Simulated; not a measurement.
Consider Ba2SrP2 (model structure).

The cell holds 5 atoms: 2 Ba, 1 Sr and 2 P. Cell: a = 4.792 Å, b = 4.792 Å, c = 21.420 Å, α = 90.0°, β = 90.0°, γ = 120.0°. All N replaced by P in a single layer of Ba2SrN2. Vacuum lies along c.

```xyz
5
Lattice="4.7915 0.0000 0.0000 -2.3958 4.1496 0.0000 0.0000 0.0000 21.4200" Properties=species:S:1:pos:R:3
Ba    0.0000    0.0000    7.5010
Ba    0.0000    2.7664   13.9190
Sr    2.3958    1.3832   10.7100
P     0.0000    0.0000   12.5578
P     0.0000    2.7664    8.8622
```

Method: DFT, PBE, plane-wave PAW, default files, scalar-relativistic, independent-particle optical response without local fields. Settings: response mesh 9×9×1, line width 0.05 eV, cutoff 420 eV, Gaussian occupations, smearing width 0.02 eV, geometry relaxed. Values taken over the cell's volume include its vacuum. The atoms keep their fractional positions in the strained cell; they aren't relaxed. Excitons and phonon-assisted transitions are missing, and so are local fields; PBE gaps are as a rule too small, which pulls the onset down and the polarisability up.

Q: What does the calculation give for the Im polarisability per area against photon energy?

Light drives vertical transitions, so the absorption sets in only above the least direct gap, 0.47 eV, apart from the broadening. Distinct peaks of the Im polarisability per area, E ∥ x or y stand at 0.55, 2.05, 2.40, 2.65 and 4.60 eV; the one at 2.4 eV is strongest. It passes 3 % of its top at 0.45 eV.

The Im polarisability per area, E ∥ x or y has structure finer than the step of the table below, so its rows give means over 0.5 eV, whole bins alone (the curve runs from 0 to 20 eV). Peaks (eV: height): 0.55: 6.05, 0.95: 4.58, 2.05: 6.50, 2.40: 12.9, 2.65: 9.11, 4.60: 6.18.

Table of Im polarisability per area, E ∥ x or y by photon energy; means over each step:

photon energy (eV), Im polarisability per area, E ∥ x or y (Å) and a bar:
```
      0.5        2.7 #########
      1.0        3.7 ############
      1.5        3.4 ###########
      2.0        4.7 ################
      2.5        8.8 ##############################
      3.0        7.0 #######################
      3.5        4.8 ################
      4.0        5.5 ##################
      4.5        5.3 ##################
      5.0        5.3 ##################
      5.5        4.2 ##############
      6.0        3.5 ###########
      6.5        2.6 ########
      7.0        1.8 #####
      7.5        1.3 ####
      8.0        0.9 ##
      8.5        0.6 #
      9.0        0.5 #
      9.5        0.5 #
     10.0        0.5 #
     10.5        0.5 #
     11.0        0.5 #
     11.5        0.5 #
     12.0        0.4 #
     12.5        0.4 #
     13.0        0.3 
     13.5        0.2 
     14.0        0.3 
     14.5        0.9 ##
     15.0        1.0 ###
     15.5        0.8 ##
     16.0        0.9 ##
     16.5        1.1 ###
     17.0        0.8 ##
     17.5        1.2 ###
     18.0        1.3 ####
     18.5        1.0 ###
     19.0        0.8 ##
     19.5        0.5 #
```

Cost of the run (SCF and optical response, PBE, Ba2SrP2, 5 atoms, k-mesh 7×7×1, cutoff 420 eV, dense mesh 9×9×1): 1.7 min of wall time on 4 threads of Intel Xeon Platinum 8488C (Sapphire Rapids), shared host.

[Logs are printed without paths, hosts, clocks, repeated set-up lines and the standing remarks that a program may print on its own settings, such as how far it seeks lower states.]

[Hosts, paths, dates, database ids (printed as entryN), source tags and the programs' standing remarks are cut or masked in the printed files.]
